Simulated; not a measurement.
# The antisite C_Si (site 1) in SiC (P6_3mc) at charge −2

Aim: the structure, spin and electronic states of C_Si (site 1) in SiC (P6_3mc) with charge −2. The model is a cell of 108 host atoms with 1 Si taken out and 1 C put in.

Method: plane-wave PAW DFT, r2SCAN; relaxation and single points of a defect supercell at fixed charge in a uniform background.

## 1. Set-up

The cell holds 108 atoms: 53 Si and 55 C. Its edges and angles: a = 9.236 Å, b = 9.236 Å, c = 15.108 Å, α = 90.0°, β = 90.0°, γ = 120.0°. It derives from SiC (space group P6_3mc). Nearest the centre at fractional (0.667, 0.667, 0.500): C101 at 0.00 Å, C71 at 1.89 Å, C107 at 1.89 Å, C59 at 1.89 Å, C104 at 1.89 Å, Si77 at 3.08 Å, Si53 at 3.08 Å, Si5 at 3.08 Å. The cell carries charge −2.

The host's dielectric constants go in as inputs: (7.09, 7.09, 7.35) for the electrons alone, (10.43, 10.43, 10.95) with the ions, computed on the host (DFPT, PBEsol, on the r2SCAN cell), and a cell off the functional's own equilibrium shifts the ionic part.

The cell's shortest repeat is 9.2 Å.

Spin is on, and the cell's moment is fixed at 2 μB.

## 2. Relaxation, r2SCAN

Random displacements of about 0.05 Å break the site symmetry at the start, so that the relaxation can reach a distorted minimum if there is one. Forces are taken at one point at (¼, ¼, ¼). The cell holds 2 electrons more than the neutral one, with a uniform background that keeps it neutral on the whole. The moment is locked at 2 μB to get this spin state; other moments, where tried, are runs of their own.

qm2_M2.relax/input.yaml

```yaml
crystal:
  lattice:
    - [3.07866498, 0.0, 0.0]
    - [-1.53933249, 2.66620208, 0.0]
    - [0.0, 0.0, 15.1078644]
  atoms:
    - { symbol: Si, position: [0.33333333, 0.66666667, 0.8329854] }
    - { symbol: Si, position: [0.66666667, 0.33333333, 0.3329854] }
    - { symbol: Si, position: [0.66666667, 0.33333333, 0.66650102] }
    - { symbol: Si, position: [0.33333333, 0.66666667, 0.16650102] }
    - { symbol: Si, position: [0.0, 0.0, 0.49972248] }
    - { symbol: Si, position: [0.0, 0.0, 0.99972248] }
    - { symbol: C, position: [0.0, 0.0, 0.87436694] }
    - { symbol: C, position: [0.0, 0.0, 0.37436694] }
    - { symbol: C, position: [0.33333333, 0.66666667, 0.70799668] }
    - { symbol: C, position: [0.66666667, 0.33333333, 0.20799668] }
    - { symbol: C, position: [0.66666667, 0.33333333, 0.54152848] }
    - { symbol: C, position: [0.33333333, 0.66666667, 0.04152848] }
  supercell: [3, 3, 1]
  defects: [{ substitution: { at: 100, symbol: C } }]
total_charge: -2
basis:
  ecutwfc: 500
  xc_grid: 2
hamiltonian:
  xc: r2scan
  pseudopotentials: { kind: paw, paw: { folder: soft_1 } }
kpoints:
  mp_grid: { grid: [1, 1, 1], shift: [0.25, 0.25, 0.25] }
magnetization:
  spin_polarized: true
  initial_magnetization: 2
  spin_locking: { lock_magnetization: hard }
scf:
  occupations: { method: fixed }
  max_iter: 60
output:
  forces: true
  charged_corrections:
    epsilon: [7.09, 7.09, 7.35]
    static_epsilon: [10.43, 10.43, 10.95]
relax:
  f_tol: 0.02
  max_steps: 80
  random_displacement: { amplitude: 0.05, seed: 2839 }
checkpoint:
  write: "../qm2_M2.relax.run"
  compress: false
  write_wavefunctions: true
  write_every: 100000
```

On the command line:

```sh
dft run input.yaml --threads 4 --pin off --max-ram 15073MiB --backend cpu --events-out ev --progress --plain --runs-dir out
```

Numbers of over 12 decimals in the logs are rounded to 6 here.

The program printed:

```text
[... repeated set-up lines and file paths are left out, and long positions are rounded to six places ...]
Warning: This run holds its total moment fixed (magnetization.spin_locking.lock_magnetization: hard) and mixes its density by anderson or broyden (scf.mixing.algorithm, typed or taken by auto). [...]
Engine: dft, aarch64-unknown-linux-gnu
Pseudopotentials: kind: paw
Pseudopotential: Si, paw, valence charge 4, recommended cutoff 500 eV (meta_gga), soft_1/Si.paw
Pseudopotential: C, paw, valence charge 4, recommended cutoff 500 eV (meta_gga), soft_1/C.paw
Functional definition: r2SCAN
  parameter k0 = 0.174
  parameter k1 = 0.065
  parameter a1 = 4.9479
  exchange = r2scan_x(k0 = k0, k1 = k1, a1 = a1)
  correlation = r2scan_c
Crystal: 108 atoms, lattice volume = 1116.095 Å³
Basis set: ecut = 500 eV, 28399 PW (Γ), exchange–correlation on 144×144×240 points (8 copies of the dense FFT grid, shifted against one another)
Bands: 326, of which v1, the nominal top of the filled ones, is band 217 counted from 1 (216 counted from 0)
Symmetry: 1 space group operations
k-points: 1
Non-local potential: Si, projectors of the file, l = 0: 2, l = 1: 2, l = 2: 1
Non-local potential: C, projectors of the file, l = 0: 2, l = 1: 2, l = 2: 1
PAW form: soft (Blöchl's): semilocal exchange-correlation on the pseudo side does not see the compensation charge
PAW frozen core: Si, regenerated for the run's functional (the file was generated under x = pbe(κ = 0.804, μ = 0.219515), c = pbe(β = 0.066725))
PAW frozen core: C, regenerated for the run's functional (the file was generated under x = pbe(κ = 0.804, μ = 0.219515), c = pbe(β = 0.066725))
PAW one-centre angular grid: Si, 302 points (default); XC on 160 Gauss nodes
PAW one-centre angular grid: C, 302 points (default); XC on 219 of its mesh's 2255 points in the sphere
Initial density: superposition of atomic densities (chi_scale 0.1, normalization cell)
Starting moments: Σ|m| = 2 μB on 108 of 108 sites
Initial wavefunctions: pseudopotential atomic-orbital guess
Functional: x = r2scan, c = r2scan; τ floored in thin density (d = 2e-4 eV/Å³)
SCF iter   1: F=—  HF=-47783.545193 eV  |F-HF|=—  |Δ(HF+E_count)|=         —  Δρ=7.08e-2 (↑6.97e-2 ↓7.08e-2)  dr2=2.71e2  dr2_τ=7.27e0  dr2_m=9.06e-3  M=2.000 μB ∫|m|=2.000 μB  β_m=1.20  ethr=3.10e-3  ⟨swp⟩=5.0  Hψ=2230  notcnv=0  defer=208
preconditioner: auto → Resta (q_TF=auto, 2.331 Å⁻¹)  ε∞=3.9  [insulator: Δε(μ)=0.223 eV  Ē_g=13.691 eV  n_scr=244 (ndim 8)  ℏωp=23.2 eV  f_vac=0.000  ε∞_Penn≈3.9]
spin=Collinear: Resta preconditioning applied to the charge; magnetization (m = ρ↑ − ρ↓) channel mixes plain (no charge-response kernel on spin).
SCF iter   2: F=—  HF=-47730.806347 eV  |F-HF|=—  |Δ(HF+E_count)|=    5.27e1  Δρ=4.09e-2 (↑4.09e-2 ↓4.09e-2)  dr2=8.81e1  dr2_τ=3.72e-1  dr2_m=3.70e-4  M=2.000 μB ∫|m|=2.071 μB  β_m=1.20  ethr=3.10e-3  ⟨swp⟩=3.0  Hψ=1115  notcnv=0  defer=213  κ⁻¹=1.0e0(r=1)
SCF iter   3: F=—  HF=-47714.639833 eV  |F-HF|=—  |Δ(HF+E_count)|=    1.62e1  Δρ=1.58e-2 (↑1.58e-2 ↓1.57e-2)  dr2=7.77e0  dr2_τ=3.43e-2  dr2_m=1.45e-4  M=2.000 μB ∫|m|=2.145 μB  β_m=1.20  ethr=3.10e-3  ⟨swp⟩=3.0  Hψ=1110  notcnv=0  defer=212  κ⁻¹=6.3e-2(r=2)
SCF iter   4: F=—  HF=-47715.311558 eV  |F-HF|=—  |Δ(HF+E_count)|=   6.72e-1  Δρ=1.02e-2 (↑1.02e-2 ↓1.02e-2)  dr2=2.65e0  dr2_τ=1.46e-2  dr2_m=1.41e-4  M=2.000 μB ∫|m|=2.139 μB  β_m=1.20  ethr=1.79e-3  ⟨swp⟩=3.0  Hψ=848  notcnv=0  defer=214  κ⁻¹=4.6e-3(r=3)
SCF iter   5: F=—  HF=-47715.738294 eV  |F-HF|=—  |Δ(HF+E_count)|=   4.27e-1  Δρ=2.01e-3 (↑2.01e-3 ↓2.00e-3)  dr2=1.46e-1  dr2_τ=1.43e-3  dr2_m=1.89e-4  M=2.000 μB ∫|m|=2.117 μB  β_m=1.20  ethr=6.11e-4  ⟨swp⟩=2.5  Hψ=666  notcnv=0  defer=214  κ⁻¹=3.8e-4(r=4)
SCF iter   6: F=—  HF=-47715.762299 eV  |F-HF|=—  |Δ(HF+E_count)|=   2.40e-2  Δρ=7.04e-4 (↑6.57e-4 ↓7.04e-4)  dr2=2.79e-2  dr2_τ=9.91e-5  dr2_m=1.24e-4  M=2.000 μB ∫|m|=2.114 μB  β_m=1.20  ethr=3.36e-5  ⟨swp⟩=2.5  Hψ=776  notcnv=0  defer=214  κ⁻¹=2.7e-5(r=5)
SCF iter   7: F=—  HF=-47715.762426 eV  |F-HF|=—  |Δ(HF+E_count)|=   1.26e-4  Δρ=5.70e-4 (↑5.57e-4 ↓5.70e-4)  dr2=9.86e-3  dr2_τ=6.22e-5  dr2_m=1.29e-5  M=2.000 μB ∫|m|=2.116 μB  β_m=1.20  ethr=6.43e-6  ⟨swp⟩=2.0  Hψ=448  notcnv=0  defer=214  κ⁻¹=2.5e-5(r=6)
SCF iter   8: F=—  HF=-47715.764051 eV  |F-HF|=—  |Δ(HF+E_count)|=   1.63e-3  Δρ=3.07e-4 (↑3.07e-4 ↓3.01e-4)  dr2=4.18e-3  dr2_τ=1.80e-5  dr2_m=1.17e-5  M=2.000 μB ∫|m|=2.118 μB  β_m=1.20  ethr=2.27e-6  ⟨swp⟩=2.5  Hψ=1036  notcnv=0  defer=214  κ⁻¹=1.1e-6(r=7)
SCF iter   9: F=—  HF=-47715.765019 eV  |F-HF|=—  |Δ(HF+E_count)|=   9.69e-4  Δρ=1.65e-4 (↑1.65e-4 ↓1.36e-4)  dr2=5.37e-3  dr2_τ=5.98e-6  dr2_m=2.91e-5  M=2.000 μB ∫|m|=2.116 μB  β_m=1.20  ethr=9.64e-7  ⟨swp⟩=2.0  Hψ=691  notcnv=0  defer=214  κ⁻¹=4.6e-7(r=8)
SCF iter  10: F=—  HF=-47715.764878 eV  |F-HF|=—  |Δ(HF+E_count)|=   1.41e-4  Δρ=3.75e-5 (↑3.75e-5 ↓3.75e-5)  dr2=7.05e-5  dr2_τ=2.64e-7  dr2_m=8.06e-7  M=2.000 μB ∫|m|=2.117 μB  β_m=1.20  ethr=9.64e-7  ⟨swp⟩=2.5  Hψ=663  notcnv=0  defer=214  κ⁻¹=9.5e-7(r=8)
SCF iter  11: F=—  HF=-47715.764887 eV  |F-HF|=—  |Δ(HF+E_count)|=   8.95e-6  Δρ=2.05e-5 (↑2.05e-5 ↓1.97e-5)  dr2=5.34e-5  dr2_τ=7.76e-8  dr2_m=3.33e-7  M=2.000 μB ∫|m|=2.117 μB  β_m=1.20  ethr=1.62e-8  ⟨swp⟩=2.0  Hψ=851  notcnv=0  defer=214  κ⁻¹=3.4e-6(r=8)
SCF iter  12: F=-47715.764882 eV  HF=-47715.764883 eV  |F-HF|=1.12e-6  |Δ(HF+E_count)|=   4.64e-6  Δρ=9.14e-6 (↑9.14e-6 ↓8.94e-6)  dr2=2.70e-6  dr2_τ=1.93e-8  dr2_m=2.15e-8  M=2.000 μB ∫|m|=2.117 μB  ethr=2.30e-9  ⟨swp⟩=2.5  Hψ=1866  notcnv=0
SCF 1 converged in 12 iterations: F = -47715.764882 eV  dr2 = 2.70e-6
  greatest PAW one-centre occupation: 0.671 electrons in one spin orbital (limit 2), on the C atom at site 68 (counted from 0), in its partial waves of l = 0
relax step   1: F+E_penalty+E_count = -47715.76488152 eV  Δ(F+E_penalty+E_count) = +0.000e0 eV  max|allowed force component| = 3.152e0 eV/Å  Δτ_max = 0.0000 Å  (12 SCF iters, dr2 threshold 1.00e-5 eV, accepted)
[... the SCF cycles and remarks between the steps are left out from here to the last step ...]
relax step   2: F+E_penalty+E_count = -47719.31149426 eV  Δ(F+E_penalty+E_count) = -3.547e0 eV  max|allowed force component| = 1.969e0 eV/Å  Δτ_max = 0.1381 Å  (9 SCF iters, dr2 threshold 1.00e-4 eV, accepted)
relax step   3: F+E_penalty+E_count = -47720.60286782 eV  Δ(F+E_penalty+E_count) = -1.291e0 eV  max|allowed force component| = 1.519e-1 eV/Å  Δτ_max = 0.1261 Å  (8 SCF iters, dr2 threshold 1.00e-4 eV, accepted)
[...]
SCF iter   2: F=—  HF=-47720.611860 eV  |F-HF|=—  |Δ(HF+E_count)|=   4.47e-4  Δρ=2.19e-5 (↑2.19e-5 ↓2.18e-5)  dr2=2.06e-5  dr2_τ=2.62e-8  dr2_m=3.15e-8  M=2.000 μB ∫|m|=2.095 μB  β_m=1.20  ethr=1.05e-8  ⟨swp⟩=2.0  Hψ=754  notcnv=0  defer=211  κ⁻¹=1.0e0(r=1)
SCF iter   3: F=—  HF=-47720.611857 eV  |F-HF|=—  |Δ(HF+E_count)|=   2.84e-6  Δρ=1.42e-5 (↑1.41e-5 ↓1.42e-5)  dr2=8.56e-6  dr2_τ=1.28e-8  dr2_m=2.65e-9  M=2.000 μB ∫|m|=2.095 μB  β_m=1.20  ethr=4.74e-9  ⟨swp⟩=2.0  Hψ=769  notcnv=0  defer=211  κ⁻¹=9.9e-2(r=2)
SCF iter   4: F=—  HF=-47720.611856 eV  |F-HF|=—  |Δ(HF+E_count)|=   1.26e-6  Δρ=3.63e-6 (↑3.63e-6 ↓3.56e-6)  dr2=1.52e-6  dr2_τ=2.52e-9  dr2_m=1.42e-8  M=2.000 μB ∫|m|=2.095 μB  β_m=1.20  ethr=1.97e-9  ⟨swp⟩=2.0  Hψ=877  notcnv=0  defer=211  κ⁻¹=2.1e-2(r=3)
SCF iter   5: F=—  HF=-47720.611856 eV  |F-HF|=—  |Δ(HF+E_count)|=   5.94e-9  Δρ=2.82e-6 (↑2.77e-6 ↓2.82e-6)  dr2=6.30e-7  dr2_τ=1.07e-9  dr2_m=3.08e-9  M=2.000 μB ∫|m|=2.095 μB  β_m=1.20  ethr=3.50e-10  ⟨swp⟩=1.0  Hψ=443  notcnv=0  defer=211  κ⁻¹=2.0e-3(r=4)
SCF iter   6: F=—  HF=-47720.611856 eV  |F-HF|=—  |Δ(HF+E_count)|=   4.27e-8  Δρ=1.38e-6 (↑1.38e-6 ↓1.12e-6)  dr2=3.89e-7  dr2_τ=4.59e-10  dr2_m=2.54e-9  M=2.000 μB ∫|m|=2.095 μB  β_m=1.20  ethr=1.45e-10  ⟨swp⟩=2.0  Hψ=731  notcnv=0  defer=211  κ⁻¹=1.8e-4(r=5)
SCF iter   7: F=-47720.611856 eV  HF=-47720.611856 eV  |F-HF|=2.22e-9  |Δ(HF+E_count)|=   1.20e-8  Δρ=7.01e-7 (↑7.01e-7 ↓6.90e-7)  dr2=1.66e-8  dr2_τ=9.84e-11  dr2_m=7.84e-11  M=2.000 μB ∫|m|=2.095 μB  ethr=2.30e-11  ⟨swp⟩=2.0  Hψ=1531  notcnv=0
SCF 6 converged in 7 iterations: F = -47720.611856 eV  dr2 = 1.66e-8
relax step   6: F+E_penalty+E_count = -47720.61185582 eV  Δ(F+E_penalty+E_count) = -9.699e-5 eV  max|allowed force component| = 1.126e-2 eV/Å  Δτ_max = 0.0015 Å  (7 SCF iters, accepted)
NSCF: frozen V_eff on 1 k-points
the band table was solved once a step of the walk had ended and its energy, with any forces and stress, was formed, with the checks that follow a solve (3484 applications of the Hamiltonian). They found nothing against the state; [...]
iter 1 solved again at ethr=3.77e-12 eV; its pass at ethr=3.10e-3 eV (dr2=1.64e-8 eV) is discarded
SCF iter   1: F=—  HF=-47720.611856 eV  |F-HF|=—  |Δ(HF+E_count)|=         —  Δρ=7.02e-7 (↑7.02e-7 ↓6.91e-7)  dr2=1.64e-8  dr2_τ=9.86e-11  dr2_m=8.01e-11  M=2.000 μB ∫|m|=2.095 μB  β_m=1.20  ethr=3.77e-12  ⟨swp⟩=1.0  Hψ=1810  notcnv=0
SCF iter   2: F=-47720.611856 eV  HF=-47720.611856 eV  |F-HF|=2.59e-9  |Δ(HF+E_count)|=   2.03e-9  Δρ=5.21e-7 (↑5.21e-7 ↓5.21e-7)  dr2=8.75e-9  dr2_τ=3.67e-11  dr2_m=4.81e-12  M=2.000 μB ∫|m|=2.095 μB  ethr=3.77e-12  ⟨swp⟩=2.0  Hψ=1094  notcnv=0
SCF 7 converged in 2 iterations: F = -47720.611856 eV  dr2 = 8.75e-9
NSCF: frozen V_eff on 1 k-points
the band table was solved once a step of the walk had ended and its energy, with any forces and stress, was formed, with the checks that follow a solve (2092 applications of the Hamiltonian). They found nothing against the state; [...]
SCF converged after 2 iterations
Stability not checked: this state was not tested for a lower state beside it, because the mixer in use, unlike msr1, does not test its closes by its own steps (another_mixer; see scf.mixing.algorithm and scf.lower_state_search)
Magnetization: 2.0000 μB (218.0000 up, 216.0000 down)
Absolute magnetization: 2.0996 μB (∫|ρ↑−ρ↓|, with the PAW one-centre terms)
Spin contamination: 0.0016 ħ² per cell (⟨S²⟩ above its minimum at these occupations)
Per-site moments (μB) at R_I (Å): [(0.0028789, 0.776150), (0.00292133, 0.775627), (0.00553961, 0.776844), [... 105 left out ...]
Free energy (F): -47720.611856 eV
Harris-Foulkes:  -47720.611856 eV  (|F-HF|=2.59e-9)
Internal energy: -47720.611856 eV  (E = F + TS)
E sigma→0 (E₀):  -47720.611856 eV
Fermi energy:    12.071591 (↑ 12.071591, ↓ 9.061611) eV
--- Per-component energies (eV) ---
  E_band       = 1345.046973
  E_kinetic    = 7257.611737
  E_local      = -5221.085566  (includes V_loc(G=0)·N_el)
  E_nonlocal   = 2383.100897
  E_hartree    = 1762.998408
  E_xc         = -5481.664416
  E_vxc        = -6390.544966  (∫ρ·V_xc dr)
  E_paw        = -33056.027138  (= ΣΔE_a)
  E_vpaw       = -508.968936  (= ΣTr[D̂ρ^β])
  E_aug_tail   = 0.000792  (compensation charges beyond the density's cutoff)
  E_vtau       = 298.936159  (kinetic-family band-sum trace: ∫τ·v_τ [+ j·A + Jᵃ·Aᵃ] dr)
  E_ewald      = -15360.133053
  E_core_change = -5.413518  (= ΣΔE_core)
  E_smearing   = -0.000000  (= −TS)
  E_closure    = 0.000000  (closes the sum)
  E_deformation_potential = -35.931450  (in the stress; not in F)
  Σ components = -47720.611856   (vs F -47720.611856, Δ=0.00e0)
--- Forces (eV/Å), atoms counted from 1 ---
  atom   1  Si    -0.00050267    -0.00023213    -0.00021724
  atom   2  Si    -0.00139106     0.00083156     0.00002827
  [... 2 atoms left out ...]
  atom   5  Si    -0.00044414     0.00151360    -0.00067982
  [... 47 atoms left out ...]
  atom  53  Si    -0.00144400    -0.00008931    -0.00097566
  [... 5 atoms left out ...]
  atom  59  C      0.00166530     0.00245978    -0.00430408
  [... 5 atoms left out ...]
  atom  65  Si     0.00249508     0.00138815    -0.00068398
  [... 5 atoms left out ...]
  atom  71  C     -0.01126630     0.00649658    -0.00057109
  [... 5 atoms left out ...]
  atom  77  Si     0.00165697    -0.00354240    -0.00043205
  [... 11 atoms left out ...]
  atom  89  Si     0.00270123    -0.00171875    -0.00228168
  [... 11 atoms left out ...]
  atom 101  C      0.00350162    -0.00173683     0.00487542
  [... 2 atoms left out ...]
  atom 104  C      0.00182896    -0.00084689     0.00397828
  [... 2 atoms left out ...]
  atom 107  C      0.00101822    -0.00306353    -0.00412252
  [... 1 atom left out ...]
  max |Σ_I F_I| component: 4.79e-2 eV/Å
--- Charged-cell corrections in eV (Makov–Payne, q = -2.000 e, ε = [10.430, 10.430, 10.950]) ---
  F (periodic)     = -47720.611856  (uncorrected; the corrections below are reported, never added to it)
  E_corr1          = +0.666091  (monopole, q²α_M/2ε̄L, of the cell on which ε is isotropic)
  F Makov-Payne    = -47719.945765  (F + E_corr1; no measured alignment; for a localised charge, not one spread in a band: unchecked)
  no potential alignment in this run, which stands beside a crystal: run the host's input off dft write-host-input, and read the two finished runs by dft place-levels (neither reads a slab, a wire or a sheet, whose cell leaves a vacuum)
--- Band table (eV) ---
  k-point 0 ↑: bands = ["-6.7107", "-6.3763", "-6.1571", "-6.0318", [... 318 left out ...] "17.9792", "18.0132", "18.0546", "18.0789"]
  k-point 0 ↓: bands = ["-6.6833", "-6.3456", "-6.1269", "-6.0004", [... 318 left out ...] "18.0175", "18.0530", "18.0908", "18.1178"]
--- Relaxed structure (6 steps of the walk, 6 accepted, 0 SCFs on fresh bases) ---
  F+E_penalty+E_count = -47720.61185582 eV   max|allowed force component| = 1.126e-2 eV/Å
  atoms:
    - { symbol: Si, position: [0.113369, 0.220951, 0.832590] }
    - { symbol: Si, position: [0.221402, 0.112759, 0.332960] }
    [... 2 atoms left out ...]
    - { symbol: Si, position: [-0.004844, -0.001592, 0.499098] }
    [... 47 atoms left out ...]
    - { symbol: Si, position: [0.335585, 0.338920, 0.499124] }
    [... 5 atoms left out ...]
    - { symbol: C, position: [0.567174, 0.468101, 0.537170] }
    [... 5 atoms left out ...]
    - { symbol: Si, position: [0.335713, 0.665787, 0.499090] }
    [... 5 atoms left out ...]
    - { symbol: C, position: [0.566872, 0.766842, 0.537130] }
    [... 5 atoms left out ...]
    - { symbol: Si, position: [0.668122, -0.001734, 0.499071] }
    [... 11 atoms left out ...]
    - { symbol: Si, position: [0.668528, 0.338995, 0.499335] }
    [... 11 atoms left out ...]
    - { symbol: C, position: [0.665992, 0.668102, 0.499445] }
    [... 2 atoms left out ...]
    - { symbol: C, position: [0.665625, 0.668605, 0.387853] }
    [... 2 atoms left out ...]
    - { symbol: C, position: [0.865704, 0.766685, 0.537131] }
    [... 1 atom left out ...]
```

Wall time 7.1 min (4 threads of Arm Neoverse V2, shared host); peak memory 5.3 GiB.

Relaxation path:

```tsv
step	energy less that of the first step (eV)	largest force component (eV/Å)
1	0.0000	3.1517
2	-3.5466	1.9687
3	-4.8380	0.1519
4	-4.8408	0.1904
5	-4.8469	0.0261
6	-4.8470	0.0113
```

The atoms that moved most (Å, from the sites as typed, ahead of the random displacement, the mean shift of all atoms taken out):

```tsv
atom	dx	dy	dz	length
C104	-0.023	0.014	0.204	0.206
C107	-0.167	-0.091	-0.066	0.202
C59	-0.007	0.187	-0.066	0.199
C71	0.150	-0.089	-0.066	0.187
Si50	-0.018	0.026	0.049	0.058
Si98	-0.031	0.002	0.049	0.058
Si63	0.035	-0.019	-0.034	0.053
Si62	-0.006	0.004	0.051	0.051
```

The largest force component ends at 0.0113 eV/Å, within the tolerance of 0.02 eV/Å. The energy fell by 4.85 eV, counted from the randomly displaced start.

Neighbours of C101 at the end:

```tsv
atom	distance (Å)
C71	1.682
C104	1.686
C107	1.696
C59	1.698
Si63	3.024
Si50	3.030
Si62	3.031
Si98	3.031
Si77	3.040
Si65	3.040
Si51	3.044
Si5	3.045
Si99	3.046
Si53	3.046
Si29	3.050
Si89	3.051
```

Among the atoms that came to bonding distance: C59–C101 1.70 Å (from 1.89); C71–C101 1.68 Å (from 1.89); C104–C101 1.69 Å (from 1.89).

[end of part 1 of 2]

[Logs are printed without paths, hosts, clocks, repeated set-up lines and the standing remarks that a program may print on its own settings, such as how far it seeks lower states.]

[Hosts, paths, dates, database ids (printed as entryN), source tags and the programs' standing remarks are cut or masked in the printed files.]

[A defect's name tells the site on which it was built; relaxed atoms can leave that site.]

[For some hosts the program warned that the k-mesh of the response run may be too coarse for force constants and the static dielectric constant; such warnings are not shown here.]
